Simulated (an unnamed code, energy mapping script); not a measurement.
## Spin model of CaGd2 from collinear orders (0.25 holes a magnetic atom)

How strongly do the moments of CaGd2 couple under PBE+U (6.9 eV)? The plan is to run several orders and fit a Heisenberg model.

Calculated with the unnamed code; PBE with U = 6.9 eV on Gd f, ortho-atomic projectors; plane waves, U on orthogonalised atomic orbitals unless named otherwise, collinear spin, no spin–orbit coupling.

### Step 1. The structure

The structure is tetragonal, space group I4/mmm (No. 139). Conventional cell: a = 3.517 Å, b = 3.517 Å, c = 15.389 Å, α = 90.00°, β = 90.00°, γ = 90.00°. Nearest to Gd lie 8 Gd at 3.37 to 3.52 Å and 4 Ca at 3.68 Å. Ca has 4 Ca at 3.52 Å and 8 Gd at 3.68 Å nearest. invented: Er2Mg (I4/mmm) with Gd for Er, Ca for Mg. Farther neighbours are not listed.

This cell was built for the study (invented: Er2Mg (I4/mmm) with Gd for Er, Ca for Mg), not taken from an experiment; the compound need not form in this structure.

The cell was relaxed beforehand in the unnamed code under LDA with U = 5.1 eV on Gd f, ortho-atomic projectors, from parallel moments.

This cell differs from the relaxed one by: 0.25 holes a magnetic atom. The charge is balanced by a uniform background.

A Hubbard U penalises fractional filling of the shell. It raises the cost of virtual hops to the neighbours, so couplings that rest on such hops usually weaken.

### Step 2. Seed run in the crystal's own cell

A corrected shell can settle in several orbital fillings. One parallel run, with an occupation width a fifth wider than the orders use, therefore is to supply the occupation matrices. All orders start from them.

File input.yaml:

```yaml
crystal:
  lattice:
    - [-1.75855645, 1.75855645, 7.694592839]
    - [1.75855645, -1.75855645, 7.694592839]
    - [1.75855645, 1.75855645, -7.694592839]
  atoms:
    - { symbol: Gd, position: [0.676043667, 0.676043667, 0.0], spin: 7.0 }
    - { symbol: Gd, position: [0.323956333, 0.323956333, 0.0], spin: 7.0 }
    - { symbol: Ca, position: [0.0, 0.0, 0.0] }
magnetization:
  spin_polarized: true
total_charge: 0.5
kpoints:
  mp_grid: { grid: [14, 14, 14] }
hamiltonian:
  xc: pbe
  hubbard:
    sites: [{ species: Gd, l: f, u_eff: 6.9 }]
    projectors: ortho-atomic
scf:
  occupations: { method: fermi_dirac, width: 0.084 }
output:
  eigenvalues: true
```

The run is started by

```sh
$ dft run input.yaml --threads 4 --pin off --max-ram 8192MiB --backend cpu --events-out ev --progress --plain --runs-dir out
```

Numbers of over 12 decimals in the logs are rounded to 6 here.

The program printed:

```text
basis.fft_grid_basis auto: the FFT boxes are laid along the combinations [[1, 0, 1], [0, 1, 1], [0, 0, 1]] of the cell's own vectors, 3.517, 3.517 and 8.087 Å long. The dense box has 24×24×60 points. Along the cell's own vectors, as sized, it would have 60×60×60, 6.25 times as many. Of the 16 symmetry operations that the crystal satisfies within crystal.symmetry.tolerance (time reversal apart; of a slab, those that k [...]
Engine: dft, aarch64-unknown-linux-gnu
Pseudopotentials: kind: paw
Pseudopotential: Gd, paw, valence charge 18, recommended cutoff 420 eV (normal), Gd.paw
Pseudopotential: Ca, paw, valence charge 10, recommended cutoff 420 eV (normal), Ca.paw
Functional definition: PBE
  parameter kappa = 0.804
  parameter beta = 0.066725
  exchange = pbe_x(kappa = kappa, mu = beta*pi^2/3)
  correlation = pbe_c(beta = beta)
Crystal: 3 atoms, lattice volume = 95.183 Å³
Basis set: ecut = 420 eV, 1857 PW (Γ), FFT grids on a1+a3, a2+a3, a3
Bands: 36, of which v1, the nominal top of the filled ones, is band 23 counted from 1 (22 counted from 0)
Symmetry: 16 space group operations
Space group: I4/mmm (ITA 139), of the structure as read, at distance tolerance 4.6e-5 Å
Magnetic group: BNS 139.531 (UNI 1191), of the structure as read, at distance tolerance 4.6e-5 Å
k-points: 244 of 2744
Non-local potential: Gd, projectors of the file, l = 0: 3, l = 1: 2, l = 2: 2, l = 3: 3
Non-local potential: Ca, projectors of the file, l = 0: 3, l = 1: 2, l = 2: 2
PAW form: soft (Blöchl's): semilocal exchange-correlation on the pseudo side does not see the compensation charge
PAW one-centre angular grid: Gd, 590 points (default); XC on 64 Gauss nodes
PAW one-centre angular grid: Ca, 110 points (default); XC on 64 Gauss nodes
Initial density: superposition of atomic densities (chi_scale 0.1, normalization cell)
Starting moments: Σ|m| = 14 μB on 2 of 3 sites
Initial wavefunctions: pseudopotential atomic-orbital guess
Functional: x = pbe(κ = 0.804, μ = 0.219515), c = pbe(β = 0.066725)
SCF iter   1: F=—  HF=-20485.128887 eV  |F-HF|=—  |Δ(HF+E_count)|=         —  Δρ=3.25e-2 (↑2.80e-2 ↓3.25e-2)  dr2=1.06e1  dr2_m=5.49e-1  M=14.423 μB ∫|m|=14.425 μB  β_m=0.30  ethr=3.10e-3  ⟨swp⟩=8.3  Hψ=79927  notcnv=0
Mixer restart at iter 1: flushing history
preconditioner: auto → Kerker (q_TF=auto, 2.412 Å⁻¹)  [metal: Δε(μ)=0.014 eV  Ē_g=15.154 eV  σ=0.084 eV  W_gap=0.04  n_scr=20 (ndim 8)  ℏωp=23.9 eV  f_vac=0.000  D(μ)=2.84/eV (n_scr^D=20)]
spin=Collinear: Kerker preconditioning applied to the charge; magnetization (m = ρ↑ − ρ↓) channel mixes plain (no charge-response kernel on spin).
[...]
SCF iter   7: F=—  HF=-20486.277285 eV  |F-HF|=—  |Δ(HF+E_count)|=   6.23e-4  Δρ=2.83e-4 (↑8.49e-5 ↓2.83e-4)  dr2=1.76e-4  dr2_m=1.83e-5  M=15.202 μB ∫|m|=15.250 μB  β_m=0.95  ethr=1.19e-6  ⟨swp⟩=2.4  Hψ=31240  notcnv=0  defer=652
SCF iter   8: F=—  HF=-20486.277421 eV  |F-HF|=—  |Δ(HF+E_count)|=   1.36e-4  Δρ=7.67e-5 (↑3.51e-5 ↓7.67e-5)  dr2=3.94e-5  dr2_m=1.14e-6  M=15.206 μB ∫|m|=15.257 μB  β_m=0.98  ethr=3.86e-7  ⟨swp⟩=2.0  Hψ=23213  notcnv=0  defer=651
SCF iter   9: F=—  HF=-20486.277426 eV  |F-HF|=—  |Δ(HF+E_count)|=   5.55e-6  Δρ=2.84e-5 (↑1.48e-5 ↓2.84e-5)  dr2=6.07e-7  dr2_m=2.68e-7  M=15.206 μB ∫|m|=15.258 μB  β_m=0.99  ethr=8.65e-8  ⟨swp⟩=2.5  Hψ=26718  notcnv=0  defer=650
SCF iter  10: F=—  HF=-20486.277429 eV  |F-HF|=—  |Δ(HF+E_count)|=   2.20e-6  Δρ=7.25e-6 (↑5.52e-6 ↓7.25e-6)  dr2=5.68e-8  dr2_m=2.59e-8  M=15.206 μB ∫|m|=15.258 μB  β_m=0.99  ethr=1.34e-9  ⟨swp⟩=2.1  Hψ=29460  notcnv=0  defer=650
SCF iter  11: F=-20486.277429 eV  HF=-20486.277429 eV  |F-HF|=1.28e-8  |Δ(HF+E_count)|=   1.55e-7  Δρ=2.53e-6 (↑2.53e-6 ↓2.08e-6)  dr2=6.86e-9  dr2_m=3.70e-9  M=15.205 μB ∫|m|=15.258 μB  ethr=1.25e-10  ⟨swp⟩=5.4  Hψ=78107  notcnv=0
SCF 1 converged in 11 iterations: F = -20486.277429 eV  dr2 = 6.86e-9
[...]
SCF converged after 11 iterations
Magnetization: 15.2052 μB (30.3526 up, 15.1474 down)
Absolute magnetization: 15.2582 μB (∫|ρ↑−ρ↓|, with the PAW one-centre terms)
Spin contamination: 0.0673 ħ² per cell (⟨S²⟩ above its minimum at these occupations)
Per-site moments (μB) at R_I (Å): [(7.354000, 1.390705), (7.354000, 1.390705), (-0.020005, 1.45080907125)]
Free energy (F): -20486.277429 eV
Harris-Foulkes:  -20486.277429 eV  (|F-HF|=1.28e-8)
Internal energy: -20486.198655 eV  (E = F + TS)
E sigma→0 (E₀):  -20486.238042 eV
Entropy (-TS):   -0.078774 eV (-26.258 meV/atom)
Fermi energy:    10.986906 eV
--- Per-component energies (eV) ---
  E_band       = -281.483740
  E_kinetic    = 1083.453578
  E_local      = -5512.361542  (includes V_loc(G=0)·N_el)
  E_nonlocal   = 633.462648
  E_hartree    = 2251.541042
  E_xc         = -601.438421
  E_vxc        = -673.953129  (∫ρ·V_xc dr)
  E_hubbard    = 0.081612  (on-site DFT+U / exact-exchange correction)
  E_vhub       = -48.123516  (the Hubbard potential's part of the band-sum identity)
  E_paw        = -13752.625560  (= ΣΔE_a)
  E_vpaw       = -267.044184  (= ΣTr[D̂ρ^β])
  E_aug_tail   = -0.000006  (compensation charges beyond the density's cutoff)
  E_ewald      = -4588.312005
  E_smearing   = -0.078774  (= −TS)
  E_closure    = 0.000000  (closes the sum)
  E_deformation_potential = 8.921435  (in the stress; not in F)
  Σ components = -20486.277429   (vs F -20486.277429, Δ=0.00e0)
--- Band table (eV; the first three rows and the last of 488) ---
  k-point 0 ↑: bands = [... 19 lower, 2.3475, 2.3544, 2.3783, 2.3783, 2.4097, 2.4097, 2.4130, 6.1913, ... 9 higher]
  k-point 1 ↑: bands = [... 19 lower, 2.3453, 2.3575, 2.3777, 2.3783, 2.4050, 2.4061, 2.4115, 6.3781, ... 9 higher]
  k-point 2 ↑: bands = [... 19 lower, 2.3488, 2.3647, 2.3775, 2.3783, 2.3928, 2.3972, 2.4062, 6.9094, ... 9 higher]
  k-point 243 ↓: bands = [... 19 lower, 13.7459, 13.9361, 13.9361, 14.2266, 14.2266, 14.3205, 14.4594, 14.5001, ... 9 higher]
Occupation matrices written to <dir>
```

Run time: 63 s. Hardware: 4 threads of Arm Neoverse N1, shared host; peak memory 1.5 GiB; 3.5 min of CPU time.

Read from the output:

| Property | Result |
| --- | --- |
| final state | ferromagnetic |
| electrons in the corrected shells | 6.998, 6.998 e |
| largest moment | 7.354 μB |

### Step 3. Parallel start in cell A (3 atoms)

The parallel order is the zero of energy for this cell and mesh.

This run holds the same structure in another cell (a 8.087 → 3.517 Å, b 8.087 → 3.517 Å, α 154.9 → 102.6°, β 154.9 → 102.6°, γ 35.8 → 90.0°).

File input.yaml:

```yaml
crystal:
  lattice:
    - [0.0, -3.5171129, 0.0]
    - [3.5171129, 0.0, 0.0]
    - [-1.75855645, 1.75855645, 7.694592839]
  atoms:
    - { symbol: Gd, position: [0.676043667, 0.676043667, 0.352087334], spin: 7.0 }
    - { symbol: Gd, position: [0.323956333, 0.323956333, 0.647912666], spin: 7.0 }
    - { symbol: Ca, position: [0.0, 0.0, 0.0] }
magnetization:
  spin_polarized: true
total_charge: 0.5
kpoints:
  mp_grid: { grid: [10, 10, 10] }
hamiltonian:
  xc: pbe
  hubbard:
    sites:
      - { species: Gd, l: f, u_eff: 6.9 }
      - { site: 0, l: f, u_eff: 6.9, starting_ns: [{ spin: up, occupation_matrix: gd1_major }, { spin: down, occupation_matrix: gd1_minor }] }
      - { site: 1, l: f, u_eff: 6.9, starting_ns: [{ spin: up, occupation_matrix: gd2_major }, { spin: down, occupation_matrix: gd2_minor }] }
    projectors: ortho-atomic
    occupation_matrices:
      gd1_major:
        matrix:
          - [0.999, 0.0, 0.0, 0.0, 0.0, 0.0, 0.0]
          - [0.0, 0.999, 0.0, 0.0, 0.0, 0.0, 0.0]
          - [0.0, 0.0, 0.999, 0.0, 0.0, 0.0, 0.0]
          - [0.0, 0.0, 0.0, 0.999, 0.0, 0.0, 0.0]
          - [0.0, 0.0, 0.0, 0.0, 0.999, 0.0, 0.0]
          - [0.0, 0.0, 0.0, 0.0, 0.0, 0.999, 0.0]
          - [0.0, 0.0, 0.0, 0.0, 0.0, 0.0, 0.999]
      gd1_minor:
        matrix:
          - [0.001, 0.0, 0.0, 0.0, 0.0, 0.0, 0.0]
          - [0.0, 0.001, 0.0, 0.0, 0.0, 0.0, 0.0]
          - [0.0, 0.0, 0.001, 0.0, 0.0, 0.0, 0.0]
          - [0.0, 0.0, 0.0, 0.001, 0.0, 0.0, 0.0]
          - [0.0, 0.0, 0.0, 0.0, 0.001, 0.0, 0.0]
          - [0.0, 0.0, 0.0, 0.0, 0.0, 0.001, 0.0]
          - [0.0, 0.0, 0.0, 0.0, 0.0, 0.0, 0.001]
      gd2_major:
        matrix:
          - [0.999, 0.0, 0.0, 0.0, 0.0, 0.0, 0.0]
          - [0.0, 0.999, 0.0, 0.0, 0.0, 0.0, 0.0]
          - [0.0, 0.0, 0.999, 0.0, 0.0, 0.0, 0.0]
          - [0.0, 0.0, 0.0, 0.999, 0.0, 0.0, 0.0]
          - [0.0, 0.0, 0.0, 0.0, 0.999, 0.0, 0.0]
          - [0.0, 0.0, 0.0, 0.0, 0.0, 0.999, 0.0]
          - [0.0, 0.0, 0.0, 0.0, 0.0, 0.0, 0.999]
      gd2_minor:
        matrix:
          - [0.001, 0.0, 0.0, 0.0, 0.0, 0.0, 0.0]
          - [0.0, 0.001, 0.0, 0.0, 0.0, 0.0, 0.0]
          - [0.0, 0.0, 0.001, 0.0, 0.0, 0.0, 0.0]
          - [0.0, 0.0, 0.0, 0.001, 0.0, 0.0, 0.0]
          - [0.0, 0.0, 0.0, 0.0, 0.001, 0.0, 0.0]
          - [0.0, 0.0, 0.0, 0.0, 0.0, 0.001, 0.0]
          - [0.0, 0.0, 0.0, 0.0, 0.0, 0.0, 0.001]
scf:
  occupations: { method: fermi_dirac, width: 0.07 }
output:
  eigenvalues: true
```

The program printed:

```text
[...]
Crystal: 3 atoms, lattice volume = 95.183 Å³
Basis set: ecut = 420 eV, 1857 PW (Γ)
Bands: 36, of which v1, the nominal top of the filled ones, is band 23 counted from 1 (22 counted from 0)
Symmetry: 16 space group operations
[...]
k-points: 102 of 1000
[...]
Starting moments: Σ|m| = 14 μB on 2 of 3 sites
[...]
SCF iter   1: F=—  HF=-20486.997196 eV  |F-HF|=—  |Δ(HF+E_count)|=         —  Δρ=4.57e-2 (↑2.98e-2 ↓4.57e-2)  dr2=9.00e0  dr2_m=9.73e-1  M=14.404 μB ∫|m|=14.447 μB  β_m=1.00  ethr=3.10e-3  ⟨swp⟩=8.3  Hψ=33854  notcnv=0
[...]
SCF iter   5: F=—  HF=-20486.246532 eV  |F-HF|=—  |Δ(HF+E_count)|=   2.16e-2  Δρ=1.60e-3 (↑1.60e-3 ↓9.50e-4)  dr2=9.13e-3  dr2_m=6.35e-4  M=15.138 μB ∫|m|=15.182 μB  β_m=0.30  ethr=4.93e-5  ⟨swp⟩=2.7  Hψ=14736  notcnv=0  defer=258
[...]
spin-set hold released at iteration 5 (site moments contracting): the magnetisation degrees of freedom join the quasi-Newton model from the next iteration; the mixer history was flushed
SCF iter   6: F=—  HF=-20486.254095 eV  |F-HF|=—  |Δ(HF+E_count)|=   7.56e-3  Δρ=1.01e-3 (↑1.01e-3 ↓8.07e-4)  dr2=4.71e-3  dr2_m=3.79e-4  M=15.149 μB ∫|m|=15.194 μB  β_m=0.65  ethr=2.01e-5  ⟨swp⟩=2.2  Hψ=11345  notcnv=0  defer=258
[...]
SCF iter  12: F=-20486.265247 eV  HF=-20486.265247 eV  |F-HF|=7.57e-9  |Δ(HF+E_count)|=   1.96e-7  Δρ=3.35e-6 (↑2.75e-6 ↓3.35e-6)  dr2=3.04e-8  dr2_m=6.15e-9  M=15.205 μB ∫|m|=15.263 μB  ethr=2.20e-10  ⟨swp⟩=8.5  Hψ=32096  notcnv=0
SCF 1 converged in 12 iterations: F = -20486.265247 eV  dr2 = 3.04e-8
[...]
SCF converged after 12 iterations
Magnetization: 15.2050 μB (30.3525 up, 15.1475 down)
Absolute magnetization: 15.2633 μB (∫|ρ↑−ρ↓|, with the PAW one-centre terms)
[...]
Per-site moments (μB) at R_I (Å): [(7.355459, 1.390705), (7.355459, 1.390705), (-0.022179, 1.45080907125)]
Free energy (F): -20486.265247 eV
[...]
Internal energy: -20486.211102 eV  (E = F + TS)
E sigma→0 (E₀):  -20486.238174 eV
Entropy (-TS):   -0.054145 eV (-18.048 meV/atom)
Fermi energy:    10.986924 eV
[...]
--- Specified on-site occupations, and those of the state reported ---
  electrons in the specified blocks: 14.0000 specified, 13.9961 found
  site 0 (l=f) ↓: largest change of an orbital's occupation 0.0004; electrons 0.0070 specified, 0.0049 found; spectral distance 0.0009
[...]
site 0 (l=f) ↑: largest change of an orbital's occupation 0.0000; electrons 6.9930 specified, 6.9931 found; spectral distance 0.0001
[...]
--- Band table (eV; the first three rows and the last of 204) ---
  k-point 0 ↑: bands = [... 19 lower, 2.3450, 2.3519, 2.3760, 2.3760, 2.4073, 2.4073, 2.4106, 6.1912, ... 9 higher]
  k-point 1 ↑: bands = [... 19 lower, 2.3450, 2.3521, 2.3759, 2.3759, 2.4072, 2.4072, 2.4106, 6.2249, ... 9 higher]
  k-point 2 ↑: bands = [... 19 lower, 2.3451, 2.3524, 2.3759, 2.3759, 2.4071, 2.4071, 2.4106, 6.3234, ... 9 higher]
  k-point 101 ↓: bands = [... 19 lower, 13.6322, 13.8313, 13.9403, 14.4215, 14.4928, 14.4929, 14.5002, 14.5005, ... 9 higher]
Occupation matrices written to <dir>
```

It took 21 s on 4 threads; peak memory 0.83 GiB; 79 s of CPU time.

Spin moment in the sphere by atom:

```tsv
atom	spin moment in the sphere (μB)
Gd1	7.36
Gd2	7.36
Ca3	-0.02
```

The run ends ferromagnetic.

### Step 4. Compensated +− start in cell A (3 atoms)

This order reverses 4 of the 4 neighbours at 3.37 Å, 0 of the 4 neighbours at 3.52 Å and 1 of the 1 neighbours at 5.42 Å, counted for an average magnetic atom.

input.yaml, as its differences from that of step 3:

```diff
@@ -7,3 +7,3 @@
     - { symbol: Gd, position: [0.676043667, 0.676043667, 0.352087334], spin: 7.0 }
-    - { symbol: Gd, position: [0.323956333, 0.323956333, 0.647912666], spin: 7.0 }
+    - { symbol: Gd, position: [0.323956333, 0.323956333, 0.647912666], spin: -7.0 }
     - { symbol: Ca, position: [0.0, 0.0, 0.0] }
@@ -20,3 +20,3 @@
       - { site: 0, l: f, u_eff: 6.9, starting_ns: [{ spin: up, occupation_matrix: gd1_major }, { spin: down, occupation_matrix: gd1_minor }] }
-      - { site: 1, l: f, u_eff: 6.9, starting_ns: [{ spin: up, occupation_matrix: gd2_major }, { spin: down, occupation_matrix: gd2_minor }] }
+      - { site: 1, l: f, u_eff: 6.9, starting_ns: [{ spin: up, occupation_matrix: gd2_minor }, { spin: down, occupation_matrix: gd2_major }] }
     projectors: ortho-atomic
```

The program printed:

```text
[...]
Crystal: 3 atoms, lattice volume = 95.183 Å³
Basis set: ecut = 420 eV, 1857 PW (Γ)
Bands: 36, of which v1, the nominal top of the filled ones, is band 23 counted from 1 (22 counted from 0)
Symmetry: 8 space group operations
[...]
k-points: 102 of 1000 (time reversal used)
[...]
Starting moments: Σ|m| = 14 μB on 2 of 3 sites
Starting magnetic order: antiferromagnet; an inversion exchanges its spin sublattices: spin-degenerate at every k-point
[...]
SCF iter   1: F=—  HF=-20487.055714 eV  |F-HF|=—  |Δ(HF+E_count)|=         —  Δρ=3.92e-2 (↑3.92e-2 ↓3.92e-2)  dr2=9.44e0  dr2_m=1.00e0  M=-0.000 μB ∫|m|=14.772 μB  β_m=1.00  ethr=3.10e-3  ⟨swp⟩=6.6  Hψ=34052  notcnv=0  defer=26
[...]
SCF iter  12: F=-20486.253527 eV  HF=-20486.253527 eV  |F-HF|=8.07e-8  |Δ(HF+E_count)|=   3.41e-6  Δρ=6.17e-6 (↑6.17e-6 ↓6.16e-6)  dr2=5.81e-8  dr2_m=2.78e-8  M=0.000 μB ∫|m|=15.368 μB  ethr=2.20e-10  ⟨swp⟩=11.2  Hψ=43384  notcnv=0
SCF 1 converged in 12 iterations: F = -20486.253527 eV  dr2 = 5.81e-8
[...]
SCF converged after 12 iterations
Magnetization: 0.0000 μB (22.7500 up, 22.7500 down)
Absolute magnetization: 15.3703 μB (∫|ρ↑−ρ↓|, with the PAW one-centre terms)
[...]
Per-site moments (μB) at R_I (Å): [(7.328672, 1.390705), (-7.328672, 1.390705), (2.208752563535457e-7, 1.45080907125)]
Free energy (F): -20486.253527 eV
[...]
Internal energy: -20486.189069 eV  (E = F + TS)
E sigma→0 (E₀):  -20486.221298 eV
Entropy (-TS):   -0.064458 eV (-21.486 meV/atom)
Fermi energy:    10.889180 eV
[...]
--- Specified on-site occupations, and those of the state reported ---
  electrons in the specified blocks: 14.0000 specified, 13.9999 found
[...]
--- Band table (eV; the first three rows and the last of 204) ---
  k-point 0 ↑: bands = [... 19 lower, 6.4688, 8.8825, 9.3913, 10.0408, 11.7227, 11.7995, 13.1176, 13.1176, ... 9 higher]
  k-point 1 ↑: bands = [... 19 lower, 6.5043, 8.7758, 9.3879, 10.0333, 11.7574, 11.9112, 13.1308, 13.1308, ... 9 higher]
  k-point 2 ↑: bands = [... 19 lower, 6.6084, 8.5099, 9.3742, 10.0143, 11.8560, 12.1966, 13.1064, 13.1678, ... 9 higher]
  k-point 101 ↓: bands = [... 19 lower, 9.2822, 9.6730, 10.3105, 10.3572, 10.8826, 11.8238, 12.0082, 13.3578, ... 9 higher]
Occupation matrices written to <dir>
```

Run time: 40 s. Hardware: 4 threads; peak memory 0.87 GiB.

Spin moment in the sphere by atom:

```tsv
atom	spin moment in the sphere (μB)
Gd1	7.33
Gd2	-7.33
Ca3	0.00
```

The run ends antiferromagnetic, 8.44 meV a magnetic atom above the parallel order of its cell (energies taken at zero occupation width, not the printed F).

### Step 5. Parallel start in cell B (6 atoms)

A new cell needs its own zero of energy.

input.yaml, as its differences from that of step 4:

```diff
@@ -2,14 +2,17 @@
   lattice:
-    - [0.0, -3.5171129, 0.0]
-    - [3.5171129, 0.0, 0.0]
-    - [-1.75855645, 1.75855645, 7.694592839]
+    - [-3.5171129, 3.5171129, 0.0]
+    - [3.5171129, 3.5171129, 0.0]
+    - [1.75855645, -1.75855645, -7.694592839]
   atoms:
-    - { symbol: Gd, position: [0.676043667, 0.676043667, 0.352087334], spin: 7.0 }
-    - { symbol: Gd, position: [0.323956333, 0.323956333, 0.647912666], spin: -7.0 }
+    - { symbol: Gd, position: [0.323956333, 0.0, 0.647912666], spin: 7.0 }
+    - { symbol: Gd, position: [0.823956333, 0.5, 0.647912666], spin: 7.0 }
+    - { symbol: Gd, position: [0.676043667, 0.0, 0.352087334], spin: 7.0 }
+    - { symbol: Gd, position: [0.176043667, 0.5, 0.352087334], spin: 7.0 }
     - { symbol: Ca, position: [0.0, 0.0, 0.0] }
+    - { symbol: Ca, position: [0.5, 0.5, 0.0] }
 magnetization:
   spin_polarized: true
-total_charge: 0.5
+total_charge: 1.0
 kpoints:
-  mp_grid: { grid: [10, 10, 10] }
+  mp_grid: { grid: [7, 7, 7] }
 hamiltonian:
@@ -20,3 +23,5 @@
       - { site: 0, l: f, u_eff: 6.9, starting_ns: [{ spin: up, occupation_matrix: gd1_major }, { spin: down, occupation_matrix: gd1_minor }] }
-      - { site: 1, l: f, u_eff: 6.9, starting_ns: [{ spin: up, occupation_matrix: gd2_minor }, { spin: down, occupation_matrix: gd2_major }] }
+      - { site: 1, l: f, u_eff: 6.9, starting_ns: [{ spin: up, occupation_matrix: gd1_major }, { spin: down, occupation_matrix: gd1_minor }] }
+      - { site: 2, l: f, u_eff: 6.9, starting_ns: [{ spin: up, occupation_matrix: gd2_major }, { spin: down, occupation_matrix: gd2_minor }] }
+      - { site: 3, l: f, u_eff: 6.9, starting_ns: [{ spin: up, occupation_matrix: gd2_major }, { spin: down, occupation_matrix: gd2_minor }] }
     projectors: ortho-atomic
```

The program printed:

```text
[...]
Crystal: 6 atoms, lattice volume = 190.366 Å³
Basis set: ecut = 420 eV, 3741 PW (Γ)
Bands: 72, of which v1, the nominal top of the filled ones, is band 46 counted from 1 (45 counted from 0)
Symmetry: 16 space group operations
[...]
k-points: 64 of 343
[...]
Starting moments: Σ|m| = 28 μB on 4 of 6 sites
[...]
k-point 0 ↑: bands = [... 42 lower, 2.3756, 2.3763, 2.3764, 2.3771, 2.3771, 2.3824, 2.3824, 2.4084, ... 22 higher]
  k-point 1 ↑: bands = [... 42 lower, 2.3756, 2.3763, 2.3764, 2.3770, 2.3770, 2.3824, 2.3824, 2.4082, ... 22 higher]
  k-point 2 ↑: bands = [... 42 lower, 2.3756, 2.3764, 2.3764, 2.3769, 2.3769, 2.3824, 2.3824, 2.4080, ... 22 higher]
  k-point 63 ↓: bands = [... 42 lower, 13.4921, 13.4959, 13.5954, 13.6494, 14.2566, 14.2627, 14.4096, 14.4251, ... 22 higher]
Occupation matrices written to <dir>
[key lines of the parts left out:]
SCF converged after 13 iterations
Magnetization: 30.3639 μB (60.6819 up, 30.3181 down)
Free energy (F): -40972.530736 eV
Fermi energy:    10.987326 eV
```

Run time: 80 s. Hardware: 4 threads; peak memory 1.7 GiB; 5 min of CPU time.

The run ends ferromagnetic. For each magnetic atom its energy differs from the parallel run of the first cell by -0.18 meV, an error that one common reference would have brought in.

[end of part 1 of 2]

[Logs and program files are shortened in this print: banners, set-up blocks, solver, clock and traceback lines can be left out without a mark of their own.]

[Logs are printed without paths, hosts, clocks, repeated set-up lines and the standing remarks that a program may print on its own settings, such as how far it seeks lower states.]

[Hosts, paths, dates, database ids (printed as entryN), source tags and the programs' standing remarks are cut or masked in the printed files.]

[Where a cell is said to come from a database of computed structures, the database is the Materials Project.]
